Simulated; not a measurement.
# B_Mg (−1) in a 72-atom cell of MgF2 (P4_2/mnm), part 2 of 2

Wanted: the geometry of B_Mg at charge −1 in MgF2 (P4_2/mnm), and the states that it brings. We take a cell of 72 host atoms with 1 Mg taken out and 1 B put in.

Plane-wave PAW DFT, PBEsol; relaxation and single points of a defect supercell at fixed charge in a uniform background.

So far: Set-up; Relaxing the atoms, PBEsol.

### Step 3. Levels and charges at this geometry

Level of this step: plane-wave PAW DFT, PBEsol; single point of a charged defect supercell on the structure relaxed with PBEsol; PAW set soft_1.

The relaxed structure is kept and the sampling changed to a 2×2×2 shifted mesh. This run also reports how far each state near the gap is spread.

The sampling is now a 2×2×2 shifted mesh.

The input, qm1.point/input.yaml:

```yaml
crystal:
  checkpoint: "../qm1.relax.run"
  host: checkpoint
total_charge: -1
basis:
  ecutwfc: 420
  xc_grid: 2
hamiltonian:
  xc: pbesol
  pseudopotentials: { kind: paw, paw: { folder: soft_1 }, xc_functional: pbe }
kpoints:
  mp_grid: { grid: [2, 2, 2], shift: [0.5, 0.5, 0.5] }
scf:
  occupations: { method: fermi_dirac, width: 0.01 }
  max_iter: 100
output:
  forces: true
  eigenvalues: true
  charged_corrections:
    epsilon: [2.03, 2.03, 2.06]
    static_epsilon: [5.73, 5.73, 4.84]
    defect_position: [0.5, 0.5, 0.666667]
  eigenstates: { localisation: true }
  populations: true
  band_densities: [{ bands: [v1, v1] }, { bands: [c1, c1] }]
  write_density: true
  write_potential: true
  volumetric_format: npy
  elf: true
checkpoint:
  read: "../qm1.relax.run"
  write: "../qm1.point.run"
  compress: false
  write_wavefunctions: false
  write_every: 100000
```

Launch:

```bash
> dft run input.yaml --threads 4 --pin off --max-ram 7536MiB --backend cpu --events-out ev --progress --plain --runs-dir out
```

Numbers of over 12 decimals in the logs are rounded to 6 here.

What it wrote:

```text
[...]
crystal.checkpoint: the structure is that of <dir>, a `relax` run, at its step 6: its result, under pbesol at a charge of -1 e; 72 atoms read, 0 with a starting moment; crystal.structure_sha256 for this input is
[...]
Crystal: 72 atoms, lattice volume = 791.292 Å³
Basis set: ecut = 420 eV, 15483 PW (Γ), exchange–correlation on 128×128×128 points (8 copies of the dense FFT grid, shifted against one another)
Bands: 357, of which v1, the nominal top of the filled ones, is band 285 counted from 1 (284 counted from 0)
Symmetry: 1 space group operations
[...]
k-points: 4 of 8 (time reversal used)
[...]
iter 1 solved again at ethr=3.56e-8 eV; its pass at ethr=3.10e-3 eV (dr2=2.03e-4 eV) is discarded
[...]
SCF iter   3: F=-82655.359177 eV  HF=-82655.359177 eV  |F-HF|=9.30e-8  |Δ(HF+E_count)|=   3.72e-7  Δρ=5.41e-6  dr2=8.92e-8  ethr=1.75e-11  ⟨swp⟩=12.0  Hψ=9285  notcnv=0
SCF 1 converged in 3 iterations: F = -82655.359177 eV  dr2 = 8.92e-8
[...]
SCF converged after 3 iterations
Free energy (F): -82655.359177 eV
[...]
Internal energy: -82655.359177 eV  (E = F + TS)
E sigma→0 (E₀):  -82655.359177 eV
Fermi energy:    7.617169 eV
[...]
--- Forces (eV/Å), atoms counted from 1 ---
  atom   1  Mg     0.00270741     0.00444522     0.00026210
  atom   2  Mg    -0.00268382     0.00381171     0.00377460
  [... 12 atoms left out ...]
  atom  15  F     -0.00531017    -0.00156424     0.00016243
  [... 12 atoms left out ...]
  atom  28  F     -0.00257080     0.00331762    -0.00336420
  [... 5 atoms left out ...]
  atom  34  F     -0.00329870     0.00383346     0.00154918
  atom  35  F     -0.00352200     0.00143655     0.00065757
  [... 12 atoms left out ...]
  atom  48  F     -0.00262258     0.00330576    -0.00319307
  [... 5 atoms left out ...]
  atom  54  F     -0.00049322     0.00525156     0.00141061
  [... 1 atom left out ...]
  atom  56  Mg    -0.00639876     0.00287410    -0.00724561
  [... 5 atoms left out ...]
  atom  62  Mg    -0.00151525     0.00201412     0.00647478
  [... 5 atoms left out ...]
  atom  68  B      0.01261891    -0.00663902    -0.00180275
  [... 2 atoms left out ...]
  atom  71  F     -0.00215067    -0.00025725     0.00112204
  [... 1 atom left out ...]
  max |Σ_I F_I| component: 1.44e-5 eV/Å
[...]
F Makov-Payne    = n/a  (the rows are of the electrons' constant alone; dft place-levels tells what screens the charge)
[...]
--- Band table (eV) ---
[...]
[... further k-points left out ...]
--- Löwdin populations: 72 sites ---
  site symbol       q [e]
     0     Mg      8.3464
     1     Mg      8.3464
  [... 12 atoms left out ...]
    14      F      7.6723
  [... 12 atoms left out ...]
    27      F      7.6929
  [... 5 atoms left out ...]
    33      F      7.6899
    34      F      7.7765
  [... 12 atoms left out ...]
    47      F      7.6966
  [... 5 atoms left out ...]
    53      F      7.6938
  [... 1 atom left out ...]
    55     Mg      8.3504
  [... 5 atoms left out ...]
    61     Mg      8.3502
  [... 5 atoms left out ...]
    67      B      2.7828
  [... 2 atoms left out ...]
    70      F      7.6640
  [... 1 atom left out ...]
  spilling = 0.004297 (of n_electrons = 570.000000)
--- Band densities, each state counted as filled ---
  window                                       electrons  max residual (eV)  cut levels
  bands: [v1, v1]                               2.000000             2.7e-9           0
  bands: [c1, c1]                               2.000000             1.5e-4           0
```

Run time: 84 s. Hardware: 4 threads of Arm Neoverse V1, shared host; peak memory 4.8 GiB; 5.5 min of CPU time.

Under PBEsol at a 2×2×2 shifted mesh the largest force component on this structure is 0.02 eV/Å.

From eigenstates.tsv, first k-point; energies on the run's zero. The participation number counts the atoms that a state is spread over, of 72; bands count from 0.

```tsv
spin	band	energy (eV)	occupation	participation	largest share on	share
both	279	1.994	2.00	7.5	F34	0.24
both	280	1.999	2.00	5.9	F15	0.32
both	281	2.059	2.00	8.7	F28	0.22
both	282	2.082	2.00	8.0	F54	0.21
both	283	2.183	2.00	11.6	F48	0.17
both	284	5.775	2.00	3.5	B68	0.50
both	285	9.542	0.00	2.5	B68	0.62
both	286	9.619	0.00	40.5	B68	0.12
both	287	9.964	0.00	3.5	B68	0.52
both	288	10.378	0.00	3.5	B68	0.51
both	289	10.943	0.00	52.8	B68	0.05
```

Under PBEsol at the first k-point of a 2×2×2 shifted mesh, the highest filled state is spread over 4 of 72 atoms, and the lowest empty one, 3.77 eV above it, is spread over 2 of 72 atoms.

Löwdin populations of the atoms near the centre, and their excess over far atoms of the same element, which can also hold differences between inequivalent host sites (the log counts sites from 0):

```tsv
atom	distance from the centre (Å)	electrons	excess
B68	0.02	2.783	-
F71	2.11	7.664	-0.114
F15	2.11	7.672	-0.106
F54	2.22	7.694	-0.084
F34	2.22	7.690	-0.088
F48	2.22	7.697	-0.081
F28	2.23	7.693	-0.085
Mg56	3.05	8.350	0.004
```

Smooth density of the highest filled band in the ab plane at fractional z = 0.667, through the centre, with atoms of Mg and F and B within 0.45 Å of it.

Values in Å⁻³, 13 rows by 16 columns, each cell a mean:
```
0.00 0.00 0.00 0.00 0.00 0.00 0.00 0.00 0.00 0.00 0.00 0.00 0.00 0.00 0.00 0.00
0.00 0.00 0.00 0.00 0.00 0.00 0.00 0.00 0.00 0.00 0.00 0.00 0.00 0.01 0.00 0.00
0.00 0.00 0.00 0.00 0.00 0.00 0.00 0.00 0.00 0.00 0.00 0.01 0.00 0.01 0.00 0.00
0.00 0.00 0.00 0.00 0.00 0.00 0.00 0.00 0.00 0.00 0.04 0.07 0.01 0.00 0.00 0.00
0.00 0.00 0.00 0.00 0.00 0.00 0.01 0.03 0.02 0.04 0.33 0.06 0.01 0.00 0.00 0.00
0.00 0.00 0.00 0.00 0.00 0.01 0.07 0.21 0.21 0.08 0.02 0.00 0.00 0.00 0.00 0.00
0.00 0.00 0.00 0.00 0.00 0.01 0.10 0.26 0.25 0.18 0.03 0.00 0.00 0.00 0.00 0.00
0.00 0.00 0.00 0.00 0.00 0.06 0.04 0.11 0.17 0.07 0.01 0.00 0.00 0.00 0.00 0.00
0.00 0.00 0.00 0.00 0.04 0.25 0.13 0.01 0.01 0.01 0.00 0.00 0.00 0.00 0.00 0.00
0.00 0.00 0.00 0.00 0.03 0.04 0.00 0.00 0.00 0.00 0.00 0.00 0.00 0.00 0.00 0.00
0.00 0.00 0.01 0.00 0.00 0.00 0.00 0.00 0.00 0.00 0.00 0.00 0.00 0.00 0.00 0.00
0.00 0.00 0.00 0.00 0.00 0.00 0.00 0.00 0.00 0.00 0.00 0.00 0.00 0.00 0.00 0.00
0.00 0.00 0.00 0.00 0.00 0.00 0.00 0.00 0.00 0.00 0.00 0.00 0.00 0.00 0.00 0.00
```
Columns run along a (9.3 Å), rows up along b (9.3 Å). Atoms in or near the plane, at fractional coordinates: Mg at (0.00, 0.00), F at (0.34, 0.34), F at (0.15, 0.15), Mg at (0.00, 0.50), F at (0.35, 0.85), F at (0.15, 0.65), Mg at (0.50, 0.00), F at (0.85, 0.35), F at (0.65, 0.15), B at (0.50, 0.50), F at (0.85, 0.85), F at (0.66, 0.66).

Smooth density of the lowest empty band in the ab plane at fractional z = 0.667, through the centre, with atoms of Mg and F and B within 0.45 Å of it.

Values in Å⁻³, 13 rows by 16 columns, each cell a mean:
```
0.00 0.00 0.00 0.00 0.00 0.00 0.00 0.00 0.00 0.00 0.00 0.00 0.00 0.00 0.00 0.00
0.00 0.00 0.00 0.00 0.00 0.01 0.00 0.00 0.00 0.00 0.00 0.00 0.00 0.00 0.00 0.00
0.00 0.00 0.00 0.00 0.00 0.01 0.00 0.00 0.00 0.00 0.00 0.00 0.00 0.00 0.00 0.00
0.00 0.00 0.00 0.00 0.00 0.01 0.01 0.01 0.01 0.00 0.02 0.00 0.00 0.00 0.00 0.00
0.00 0.00 0.01 0.01 0.00 0.02 0.05 0.08 0.04 0.00 0.03 0.03 0.00 0.00 0.00 0.00
0.00 0.00 0.00 0.00 0.01 0.04 0.18 0.48 0.17 0.02 0.01 0.00 0.00 0.00 0.00 0.00
0.00 0.00 0.00 0.00 0.01 0.03 0.12 0.28 0.46 0.29 0.06 0.01 0.00 0.00 0.00 0.00
0.00 0.00 0.00 0.00 0.00 0.01 0.00 0.05 0.29 0.20 0.05 0.01 0.00 0.00 0.00 0.00
0.00 0.00 0.00 0.00 0.01 0.04 0.01 0.01 0.04 0.04 0.02 0.01 0.00 0.01 0.00 0.00
0.00 0.00 0.00 0.00 0.00 0.01 0.00 0.00 0.01 0.01 0.00 0.00 0.00 0.00 0.00 0.00
0.00 0.00 0.00 0.00 0.00 0.00 0.00 0.00 0.00 0.00 0.01 0.00 0.00 0.00 0.00 0.00
0.00 0.00 0.00 0.00 0.00 0.00 0.00 0.00 0.00 0.00 0.00 0.00 0.00 0.00 0.00 0.00
0.00 0.00 0.00 0.00 0.00 0.00 0.00 0.00 0.00 0.00 0.00 0.00 0.00 0.00 0.00 0.00
```
Columns run along a (9.3 Å), rows up along b (9.3 Å). Atoms in or near the plane, at fractional coordinates: Mg at (0.00, 0.00), F at (0.34, 0.34), F at (0.15, 0.15), Mg at (0.00, 0.50), F at (0.35, 0.85), F at (0.15, 0.65), Mg at (0.50, 0.00), F at (0.85, 0.35), F at (0.65, 0.15), B at (0.50, 0.50), F at (0.85, 0.85), F at (0.66, 0.66).

ELF in the ab plane at fractional z = 0.667, through the centre, with atoms of Mg and F and B within 0.45 Å of it. It is the smooth field of the valence electrons, not physical close to the nuclei.

Values, 13 rows by 16 columns, each cell a mean:
```
0.24 0.07 0.02 0.03 0.30 0.53 0.33 0.20 0.24 0.07 0.02 0.02 0.27 0.53 0.35 0.20
0.03 0.02 0.02 0.13 0.69 0.69 0.76 0.34 0.03 0.02 0.02 0.10 0.66 0.70 0.76 0.38
0.02 0.06 0.13 0.10 0.52 0.74 0.73 0.31 0.02 0.07 0.17 0.12 0.44 0.73 0.74 0.35
0.13 0.61 0.73 0.56 0.14 0.21 0.17 0.03 0.08 0.56 0.74 0.64 0.20 0.18 0.17 0.03
0.21 0.76 0.66 0.76 0.30 0.02 0.05 0.21 0.20 0.61 0.70 0.75 0.40 0.02 0.02 0.02
0.19 0.32 0.63 0.50 0.10 0.04 0.47 0.85 0.78 0.45 0.47 0.48 0.13 0.02 0.02 0.15
0.24 0.12 0.05 0.03 0.05 0.11 0.54 0.77 0.63 0.79 0.17 0.03 0.05 0.15 0.08 0.27
0.12 0.03 0.02 0.08 0.54 0.68 0.47 0.52 0.76 0.47 0.07 0.06 0.50 0.74 0.64 0.20
0.02 0.02 0.02 0.19 0.73 0.66 0.76 0.27 0.08 0.03 0.02 0.11 0.66 0.68 0.76 0.47
0.03 0.26 0.40 0.20 0.36 0.65 0.55 0.15 0.03 0.24 0.42 0.24 0.25 0.59 0.56 0.19
0.21 0.74 0.70 0.71 0.19 0.06 0.04 0.01 0.18 0.71 0.71 0.73 0.26 0.04 0.03 0.01
0.14 0.65 0.74 0.73 0.22 0.02 0.02 0.04 0.12 0.61 0.74 0.74 0.27 0.02 0.02 0.04
0.25 0.16 0.32 0.22 0.03 0.02 0.04 0.25 0.25 0.16 0.32 0.25 0.04 0.02 0.03 0.26
```
Columns run along a (9.3 Å), rows up along b (9.3 Å). Atoms in or near the plane, at fractional coordinates: Mg at (0.00, 0.00), F at (0.34, 0.34), F at (0.15, 0.15), Mg at (0.00, 0.50), F at (0.35, 0.85), F at (0.15, 0.65), Mg at (0.50, 0.00), F at (0.85, 0.35), F at (0.65, 0.15), B at (0.50, 0.50), F at (0.85, 0.85), F at (0.66, 0.66).

### Step 4. Results

```json
{
 "charge": "−1",
 "total moment": "none, the run has no spin polarisation",
 "energy gained in the first finished relaxation of this state as set up": "2.00 eV, from the randomly displaced start",
 "largest displacement from the ideal sites": "0.23 Å",
 "neighbours of B68": "F 2.10, F 2.12, F 2.21, F 2.22, F 2.22, F 2.23 Å",
 "correction by place-levels, image charge and alignment (PBEsol)": "0.50 eV",
 "move of B68 off its site": "0.02 Å",
 "highest filled state at the first k-point": "spread over 4 of 72 atoms",
 "lowest empty state at the first k-point": "3.77 eV above it, spread over 2 of 72 atoms"
}
```

At charge −1 the cell relaxes by 2.00 eV from its start (a figure that depends in part on that start) in its first finished relaxation; after the last one (PBEsol) atoms stand up to 0.23 Å from the ideal sites; at the first k-point the highest filled state is spread over 4 of 72 atoms and the lowest empty one lies 3.77 eV above it. place-levels (PBEsol) holds charge −1 at 0 μB, and puts (0/−1) at 6.63 eV above the valence top, with a gap of 6.89 eV. The energy fell by 2.000 eV from the randomly displaced start; against the sites as typed, F28 ends farthest off, by 0.23 Å, once the mean shift is taken out. Against a neutral run at the same places, place-levels reads the difference in charge as narrow (1.24 Å where it is widest against the cell, wide from 1.59 Å); the carrier so read can be that of either run. Keep in mind: PBEsol makes the gap too small and tends to spread out bound carriers.

[Logs are printed without paths, hosts, clocks, repeated set-up lines and the standing remarks that a program may print on its own settings, such as how far it seeks lower states.]

[Hosts, paths, dates, database ids (printed as entryN), source tags and the programs' standing remarks are cut or masked in the printed files.]

[A defect's name tells the site on which it was built; relaxed atoms can leave that site.]

[For some hosts the program warned that the k-mesh of the response run may be too coarse for force constants and the static dielectric constant; such warnings are not shown here.]
